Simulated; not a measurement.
# BP (F-43m): free strain along [001] against strain, fitted and tested on a withheld row

System: BP (F-43m), 1 B and 1 P in the cell. From the study “BP (F-43m): modes against biaxial strain in the (001) plane”.

Method: DFT PBE, scalar-relativistic, plane waves, PAW; PAW set soft_1. Settings shared by all rows: cutoff 420 eV. Only the zone centre was solved, so an instability at another wavevector cannot show here.

Stress is positive in compression; energies are extrapolated to zero smearing, and E0 is that at rest; the axis is the normal of the plane; the edges not held and the atoms are relaxed in each cell.

The table, with one value held back:

```tsv
strain (%)	free strain along [001] (%)
-4	?
-3	1.303
-2	0.865
-1	0.432
0	0.000
1	-0.427
2	-0.859
3	-1.290
4	-1.723
```

What free strain along [001] should the row at strain = -4 % hold? Fit a suitable law to the other rows.

**Law.** A free edge answers a strain in proportion at first, so a cubic holds the ratio and its change. In symbols, y = c0 + c1 x + c2 x² + c3 x³, both in %, with free strain along [001] in %.

**Fit.** Least squares on 8 rows gives c0 = 9.1126e-4, c1 = -0.43002, c2 = 6.4069e-4 and c3 = -2.2475e-4.

```tsv
strain (%)	computed	fit	computed − fit
-3	1.303	1.3028	0.0002
-2	0.865	0.8653	-0.0003
-1	0.432	0.4318	0.0002
0	0.000	0.0009	-0.0009
1	-0.427	-0.4287	0.0017
2	-0.859	-0.8584	-0.0006
3	-1.290	-1.2895	-0.0005
4	-1.723	-1.7233	0.0003
```

At zero strain the ratio is −c1 = 0.43, which for a (001) plane of a cubic crystal is 2 C12/C11.

**Prediction.** At strain = -4 % the law predicts 1.7456 %. The computed value is 1.740 %, 0.0056 below the prediction (0.3 % of it). The row lies beyond the fitted rows, so this is an extrapolation. The miss is 7.4 times the rms residual of the fit, 0.0008.

Wall times in the study that this comes from, which may hold more runs than are used here (PBE, BP, 2 atoms, cutoff 420 eV), all on 4 threads of Arm Neoverse V2, shared host:

| run | k-mesh | runs | wall time |
| --- | --- | --- | --- |
| cell relaxation | 10×10×10 | 1 | 1.5 s |
| cell relaxation | 12×12×12 | 9 | 1.2 to 5.4 s each |
| DFPT phonons | 12×12×12 | 9 | 9.9 to 32 s each |

[Logs are printed without paths, hosts, clocks, repeated set-up lines and the standing remarks that a program may print on its own settings, such as how far it seeks lower states.]

[Hosts, paths, dates, database ids (printed as entryN), source tags and the programs' standing remarks are cut or masked in the printed files.]
